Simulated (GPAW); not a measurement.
# SiC (F-43m): one start, several treatments of the self-energy

Wanted: the gap of SiC (F-43m) under several approximations, with cost.

Calculated with GPAW 26.7.0; PBE and many-body steps on it, plane waves.

**Experimental background.**

- Gap 2.4 eV: Tauc optical (indirect) gap of annealed polycrystalline 3C-SiC; UV-VIS spectroscopic ellipsometry, Tauc analysis; film (CVD ultrathin polycrystalline film, annealed, about 5 nm grains) (“On-Demand CMOS-Compatible Fabrication of Ultrathin Self-Aligned SiC Nanowire Arrays”, 2018, pmc:6267454).

- Gap 2.39 eV: band gap at cryogenic temperature; bulk crystal (literature value) (quoted in “Silicon carbide diodes for neutron detection”, 2020, arxiv:2009.14696).

## Step 1: Set-up

Symmetry: F-43m, No. 216, cubic system. Conventional cell: a = 4.358 Å, b = 4.358 Å, c = 4.358 Å, α = 90.00°, β = 90.00°, γ = 90.00°. Nearest to Si lie 4 C at 1.89 Å. Nearest to C lie 4 Si at 1.89 Å. Farther neighbours are not listed.

Structure file:

```cif
data_structure
_symmetry_space_group_name_H-M 'F-43m'
_symmetry_Int_Tables_number 216
_cell_length_a 4.3580
_cell_length_b 4.3580
_cell_length_c 4.3580
_cell_angle_alpha 90.000
_cell_angle_beta 90.000
_cell_angle_gamma 90.000
_cell_volume 82.77
loop_
_atom_site_label
_atom_site_type_symbol
_atom_site_symmetry_multiplicity
_atom_site_Wyckoff_symbol
_atom_site_fract_x
_atom_site_fract_y
_atom_site_fract_z
_atom_site_occupancy
Si1 Si 4 a 0.00000 0.00000 0.00000 1
C1 C 4 d 0.25000 0.25000 0.75000 1
```

The cell and positions come from the Crystallography Open Database and are kept as given unless a step says otherwise.

## Step 2: Empty states on the mesh, 6×6×6 mesh, 118 bands

This step: GPAW 26.7.0; DFT, PBE, plane waves, PAW.

The sums over transitions need many empty states on a uniform mesh; this step solves for them.

File run.py:

```python
import json
import numpy as np
from gpaw.mpi import world
from gpaw import GPAW

calc = GPAW('gs.gpw').fixed_density(kpts={'size': (6, 6, 6), 'gamma': True},
    parallel={'domain': 1, 'band': 1},
    txt='nscf.txt')
calc.diagonalize_full_hamiltonian(nbands=118)
calc.write('full.gpw', mode='all')
res = {}
kpts = calc.get_ibz_k_points()
res['kpts'] = kpts
res['eigenvalues'] = [calc.get_eigenvalues(kpt=k) for k in range(len(kpts))]
res['n_electrons'] = calc.get_number_of_electrons()

if world.rank == 0:
    with open('result.json', 'w') as f:
        json.dump(res, f, default=lambda x: x.tolist())
```

Started as:

```bash
> mpirun -n 8 gpaw python run.py
```

Numbers of over 12 decimals in the logs are rounded to 6 here.

The log of the run:

```text
Diagonalizing LCAO Hamiltonian
Converting LCAO to pw mode
convergence criteria:
- Maximum integral of absolute [eigenst]ate change: 4e-08 eV^2 / valence electron
maximum number of iterations: 100

SCF iterations
|iter     |     time |      energy | eigst |  dens |
|iter:   1|  |             | +1.31 |       |
|iter:   2|  |             | +0.25 |       |
|iter:   3|  |             | -1.55 |       |
|iter:   4|  |             | -3.50 |       |
|iter:   5|  |             | -5.05 |       |
|iter:   6|  |             | -6.50 |       |
|iter:   7|  |             | -7.65c|       |
SCF steps: 7
  __  _  _
 | _ |_)|_||  |
 |__||  | ||/\| - 26.7.0

Input parameters:
  mode=PW(ecut=600.0),
  convergence={'density': 1e-06, 'bands': -3},
  gpts=array([18, 18, 18]),
  kpts=MonkhorstPack(size=(6, 6, 6), gamma=True),
  maxiter=100,
  nbands=11,
  occupations=Occupations(name='fermi-dirac', width=0.001, fixmagmom=False),
  parallel={'domain': 1, 'band': 1},
  xc=XC(name='PBE')
Matrix size: 701x701
# Writing to full.gpw (mode='all')
  [... matrices ...]

timing:  # [seconds]
  Total: 2.313  # ━━━━━━━━━━━━━━━━━━━━━━━━━━━━━━━━━━━━━━━━━━━━━━━━━━━━━━━━━━━
```

It took 10 s on 8 MPI ranks of Intel Xeon at 2.50GHz (Skylake/Cascade Lake), shared host; peak memory 1.4 GiB; 77 s of CPU time.

Numbers from this step:

```yaml
gap: 1.350 eV
k_of_the_valence_top: 0, 0, 0
k_of_the_conduction_bottom: 0.5, 0.5, 0
least_direct_gap: 4.543 eV
k_points_computed: 16
lowest_point_of_the_top_converged_band_above_the_valence_top: 162.5065 eV
```

On this mesh the gap is 1.350 eV.

## Step 3: G0W0, Godby-Needs plasmon pole

G0W0 replaces the xc potential by the self-energy, built once from these orbitals. Only a window of levels is corrected, while the sums run over the empty bands that the input names.

This step: G0W0 with a vertex from the rALDA kernel on PBE, plane waves, PAW.

File run.py:

```python
import json
import numpy as np
from gpaw.mpi import world
from gpaw.response.g0w0 import G0W0

gw = G0W0('full.gpw',
    filename='gw',
    kpts=[0, 12],
    bands=(2, 6),
    ecut=175,
    nbands=108,
    integrate_gamma='WS',
    ppa=True,
    xc='rALDA',
    fxc_mode=None,
    fxc_modes=['GWP', 'GWS', 'GWG'],
    do_GW_too=True)
gw.calculate()
res = {mode: {k: v for k, v in r.items() if k != 'sigma_eskwn'}
       for mode, r in gw.all_results.items()}

if world.rank == 0:
    with open('result.json', 'w') as f:
        json.dump(res, f, default=lambda x: x.tolist())
```

Started as:

```bash
> mpirun -n 8 gpaw python run.py
```

The log of the run:

```text
Using integrator: PointIntegrator
FrequencyGridDescriptor(from 0.000+0.000j to 0.000+27.211j eV, 2 points)
Nonperiodic BCs:  [False False False]
Using integrator: PointIntegrator
FrequencyGridDescriptor(from 0.000+0.000j to 0.000+27.211j eV, 2 points)
Nonperiodic BCs:  [False False False]
  ___  _ _ _
 |   || | | |
 | | || | | |
 |__ ||_____|
 |___|

BZ k-points: Symmetries present (total): 24

  [... matrices ...]
216 k-points: 6 x 6 x 6 Monkhorst-Pack grid + [1/12,1/12,1/12]
16 k-points in the irreducible part of the Brillouin zone
       k-points in crystal coordinates                weights
   0:     0.00000000    0.00000000    0.00000000          1/216
   1:     0.16666667    0.16666667    0.00000000          6/216
   2:     0.16666667    0.16666667    0.16666667          8/216
   3:     0.33333333    0.16666667    0.16666667         12/216
   4:     0.33333333    0.33333333   -0.33333333         12/216
   5:     0.33333333    0.33333333    0.00000000          6/216
   6:     0.33333333    0.33333333    0.16666667         24/216
   7:     0.33333333    0.33333333    0.33333333          8/216
   8:     0.50000000    0.33333333   -0.33333333         24/216
   9:     0.50000000    0.33333333   -0.16666667         12/216
          ...
  15:     0.50000000    0.50000000    0.50000000          4/216

Distributing spins, k-points and bands (1 x 2 x 4) over 8 processes
Number of blocks: 1

Quasi particle states:
k-points (IBZ indices): [0, 12]
Band range: (2, 6)
  [... matrices ...]
Computational parameters:
Plane wave cut-off: 175 eV
Number of bands: 108
Coulomb cutoff: None
Broadening: 0.1 eV

fxc modes: GW, GWG, GWP, GWS
Kernel: rALDA
Using Godby-Needs plasmon-pole approximation:
  Fitting energy: i*E0, E0 = 1.000 Hartree
Summing all q:

Calculating screened Coulomb potential
No Coulomb truncation
FrequencyGridDescriptor(from 0.000+0.000j to 0.000+27.211j eV, 2 points)
Removing empty qpoint cache files...

Calculating chi0 body with:
    Ground state adapter containing:
    Number of spins: 1
    Number of kpoints: 216
    Number of irreducible kpoints: 16
    Number of completely occupied states: 4
    Number of partially occupied states: 4
    Occupied states memory: 0.35595703125 M / cpu

    Linear response parametrization:
    q_c: [1.3877787807814457e-17, 1.3877787807814457e-17, 1.3877787807814457e-17]
    Number of frequency points: 2
    Planewave cutoff: 175.0
    Number of bands: 108
    Number of planewaves: 113
    Broadening (eta): 1e-06
    comm.size: 8
    kncomm.size: 8
    blockcomm.size: 1

    Memory estimate of potentially large arrays:
        chi0_wGG: 0.389679 M / cpu
Integrating chi0 body.

Symmetries of q_c:
    Direct symmetries (Uq -> q): 24
    Indirect symmetries (TUq -> q): 24
In total 48 allowed symmetries.

  [... matrices ...]
16 groups of equivalent kpoints. 92.592593% reduction.

Integral kind: response function
Integrating chi0 head and wings.

Symmetries of q_c:
    Direct symmetries (Uq -> q): 24
    Indirect symmetries (TUq -> q): 24
In total 48 allowed symmetries.

  [... matrices ...]
16 groups of equivalent kpoints. 92.592593% reduction.

Integral kind: response function wings
Calculating rALDA kernel at 175.0 eV cutoff
q point 0 complete
q point 1 complete
q point 2 complete
q point 3 complete
q point 4 complete
q point 5 complete
q point 6 complete
q point 7 complete
q point 8 complete
q point 9 complete
q point 10 complete
[... the further q-points ...]

Results:
f:      Occupation numbers
eps:     KS-eigenvalues [eV]
vxc:     KS vxc [eV]
exx:     Exact exchange [eV]
sigma:   Self-energies [eV]
dsigma:  Self-energy derivatives
Z:       Renormalization factors
qp:      QP-energies [eV]

k-point 0 (0): (0.000, 0.000, 0.000)                GWP
band       f     eps     vxc     exx   sigma  dsigma       Z      qp
                                                                  GWP
   2   1.000   8.249 -15.737 -18.301   1.787  -0.271   0.786   7.638
   3   1.000   8.249 -15.736 -18.301   1.787  -0.271   0.786   7.638
   4   0.000  14.510 -15.446  -9.671  -5.366  -0.274   0.785  14.831
   5   0.000  15.550 -13.909  -8.136  -5.238  -0.247   0.802  15.979
                                                                  GWS
   2   1.000   8.249 -15.737 -18.301   2.224  -0.233   0.811   7.973
   3   1.000   8.249 -15.736 -18.301   2.224  -0.233   0.811   7.973
[...]
GWG
[...]
GW
[...]
k-point 1 (12): (0.500, 0.500, 0.000)                GWP
band       f     eps     vxc     exx   sigma  dsigma       Z      qp
                                                                  GWP
[...]
GWS
[...]
GWG
[...]
GW
[...]
3   1.000   5.057 -14.795 -18.539   2.651  -0.270   0.787   4.197
   4   0.000   9.599 -11.372  -7.198  -3.911  -0.214   0.824   9.817
   5   0.000  12.563 -12.323  -7.464  -4.374  -0.211   0.826  12.964
```

Wall time 3.7 min (8 MPI ranks); peak memory 3.2 GiB; 29 min of CPU time.

Numbers from this step:

```yaml
gap_with_the_vertex_in_the_polarisability: 2.052 eV
gap_with_the_vertex_in_the_self_energy: 2.371 eV
gap_with_the_vertex_in_both: 2.270 eV
g0w0_gap_on_the_points_computed: 2.166 eV
least_direct_g0w0_gap_on_the_computed_points: 5.620 eV
z_at_the_valence_top: 0.7966
z_at_the_conduction_bottom: 0.8240
starting_gap_on_the_mesh: 1.350 eV
k_of_the_valence_top: 0, 0, 0
k_of_the_conduction_bottom: 0.5, 0.5, 0
```

The gap on the mesh goes from 1.35 eV to 2.17 eV, a correction of +0.82 eV.

## Step 4: G0W0 with rALDA vertex

Edit run.py of step 3 so:

```diff
@@ -9,4 +9,4 @@
     bands=(2, 6),
-    ecut=175,
-    nbands=108,
+    ecut=105,
+    nbands=50,
     integrate_gamma='WS',
@@ -14,5 +14,3 @@
     xc='rALDA',
-    fxc_mode=None,
-    fxc_modes=['GWP', 'GWS', 'GWG'],
-    do_GW_too=True)
+    fxc_mode='GWG')
 gw.calculate()
```

Started as:

```bash
> mpirun -n 8 gpaw python run.py
```

The log of the run:

```text
Using integrator: PointIntegrator
FrequencyGridDescriptor(from 0.000+0.000j to 0.000+27.211j eV, 2 points)
Nonperiodic BCs:  [False False False]
Using integrator: PointIntegrator
FrequencyGridDescriptor(from 0.000+0.000j to 0.000+27.211j eV, 2 points)
Nonperiodic BCs:  [False False False]
  ___  _ _ _
 |   || | | |
 | | || | | |
 |__ ||_____|
 |___|

BZ k-points: Symmetries present (total): 24

  [... matrices ...]
216 k-points: 6 x 6 x 6 Monkhorst-Pack grid + [1/12,1/12,1/12]
16 k-points in the irreducible part of the Brillouin zone
       k-points in crystal coordinates                weights
   0:     0.00000000    0.00000000    0.00000000          1/216
   1:     0.16666667    0.16666667    0.00000000          6/216
   2:     0.16666667    0.16666667    0.16666667          8/216
[...]
9:     0.50000000    0.33333333   -0.16666667         12/216
          ...
  15:     0.50000000    0.50000000    0.50000000          4/216

Distributing spins, k-points and bands (1 x 2 x 4) over 8 processes
Number of blocks: 1

Quasi particle states:
k-points (IBZ indices): [0, 12]
Band range: (2, 6)
  [... matrices ...]
Computational parameters:
Plane wave cut-off: 105 eV
Number of bands: 50
Coulomb cutoff: None
Broadening: 0.1 eV

fxc modes: GWG
Kernel: rALDA
Using Godby-Needs plasmon-pole approximation:
  Fitting energy: i*E0, E0 = 1.000 Hartree
Summing all q:

Calculating screened Coulomb potential
No Coulomb truncation
FrequencyGridDescriptor(from 0.000+0.000j to 0.000+27.211j eV, 2 points)
Removing empty qpoint cache files...

Calculating chi0 body with:
    Ground state adapter containing:
    Number of spins: 1
    Number of kpoints: 216
    Number of irreducible kpoints: 16
    Number of completely occupied states: 4
[...]
Linear response parametrization:
    q_c: [1.3877787807814457e-17, 1.3877787807814457e-17, 1.3877787807814457e-17]
    Number of frequency points: 2
    Planewave cutoff: 105.0
    Number of bands: 50
    Number of planewaves: 59
    Broadening (eta): 1e-06
    comm.size: 8
    kncomm.size: 8
    blockcomm.size: 1

    Memory estimate of potentially large arrays:
        chi0_wGG: 0.106232 M / cpu
Integrating chi0 body.

Symmetries of q_c:
    Direct symmetries (Uq -> q): 24
    Indirect symmetries (TUq -> q): 24
In total 48 allowed symmetries.

  [... matrices ...]
16 groups of equivalent kpoints. 92.592593% reduction.

Integral kind: response function
Integrating chi0 head and wings.

Symmetries of q_c:
    Direct symmetries (Uq -> q): 24
    Indirect symmetries (TUq -> q): 24
In total 48 allowed symmetries.

  [... matrices ...]
16 groups of equivalent kpoints. 92.592593% reduction.

Integral kind: response function wings
Calculating rALDA kernel at 105.0 eV cutoff
q point 0 complete
q point 1 complete
q point 2 complete
[...]
q point 9 complete
q point 10 complete
[... the further q-points ...]

Results:
f:      Occupation numbers
eps:     KS-eigenvalues [eV]
vxc:     KS vxc [eV]
exx:     Exact exchange [eV]
sigma:   Self-energies [eV]
dsigma:  Self-energy derivatives
Z:       Renormalization factors
qp:      QP-energies [eV]

k-point 0 (0): (0.000, 0.000, 0.000)                GWG
band       f     eps     vxc     exx   sigma  dsigma       Z      qp
                                                                  GWG
   2   1.000   8.249 -15.737 -18.301   2.386  -0.244   0.804   8.106
   3   1.000   8.249 -15.736 -18.301   2.386  -0.244   0.804   8.106
   4   0.000  14.510 -15.446  -9.671  -4.545  -0.241   0.806  15.502
[...]
k-point 1 (12): (0.500, 0.500, 0.000)                GWG
band       f     eps     vxc     exx   sigma  dsigma       Z      qp
                                                                  GWG
[...]
4   0.000   9.599 -11.372  -7.198  -3.355  -0.199   0.834  10.283
   5   0.000  12.563 -12.323  -7.464  -3.827  -0.198   0.835  13.425
```

It took 59 s on 8 MPI ranks; peak memory 2.5 GiB; 7.8 min of CPU time.

Numbers from this step:

```
quasiparticle gap on the points computed              : 2.177 eV
least direct quasiparticle gap on the computed points : 5.650 eV
Z at the valence top                                  : 0.8040
Z at the conduction bottom                            : 0.8342
starting gap on the mesh                              : 1.350 eV
k of the valence top                                  : 0, 0, 0
k of the conduction bottom                            : 0.5, 0.5, 0
```

Against G0W0 in GPAW (6×6×6 mesh, 108 bands, screening to 175 eV, Godby-Needs plasmon pole), the gap moves by +0.012 eV.

## Step 5: Side by side

Times are wall times on 8 MPI ranks of Intel Xeon at 2.50GHz (Skylake/Cascade Lake), shared host, good to a factor of about two.

| run | mesh | bands | screening cutoff (eV) | DFT gap (eV) | gap on the mesh (eV) | direct (eV) | time |
| --- | --- | --- | --- | --- | --- | --- | --- |
| G0W0, Godby-Needs plasmon pole | 6×6×6 | 108 | 175 | 1.350 | 2.166 | 5.620 | 3.7 min |
| G0W0 with rALDA vertex | 6×6×6 | 50 | 105 | 1.350 | 2.177 | 5.650 | 59 s |

## Step 6: What came out

```yaml
g0w0_godby_needs_plasmon_pole: 2.166 eV
g0w0_with_ralda_vertex: 2.177 eV
known_limits: not at the basis limit
```

In words: G0W0 with rALDA vertex: +0.012 eV against G0W0, Godby-Needs plasmon pole, at other bands or cutoff, so not like for like. With the rALDA kernel as a vertex the gap is 2.05 eV (in the polarisability), 2.37 eV (in the self-energy) and 2.27 eV (in both), against 2.17 eV without. Against experiment, by G0W0, Godby-Needs plasmon pole: the gap of 2.17 eV lies −0.23 eV from the measured 2.4 eV (indirect, 2018); the gap of 2.17 eV lies −0.22 eV from the measured 2.39 eV (kind not stated, quoted 2020). These are gaps on the mesh, at modest bands and cutoff. The calculation has static nuclei and no excitons; a measured gap holds zero-point and thermal motion, which mostly lowers it. Bands and cutoff are finite, so the gap is not at the basis limit. The miss can reach some tenths of an eV and take either sign; the mesh is an error of its own. These stock PAW sets were not made for GW. In the G0W0 runs levels were corrected at 2 k points alone, so a gap called «on the mesh» is the least over those, and an edge elsewhere would be missed.

[Paths, hosts, dates, memory and timing lines, banners, echoed tables and standing remarks are left out of the program output.]

[Logs are printed without paths, hosts, clocks, repeated set-up lines and the standing remarks that a program may print on its own settings, such as how far it seeks lower states.]

[Runs of the session that timed out or met a known fault of the program may be left out.]

[Hosts, paths, dates, database ids (printed as entryN), source tags and the programs' standing remarks are cut or masked in the printed files.]
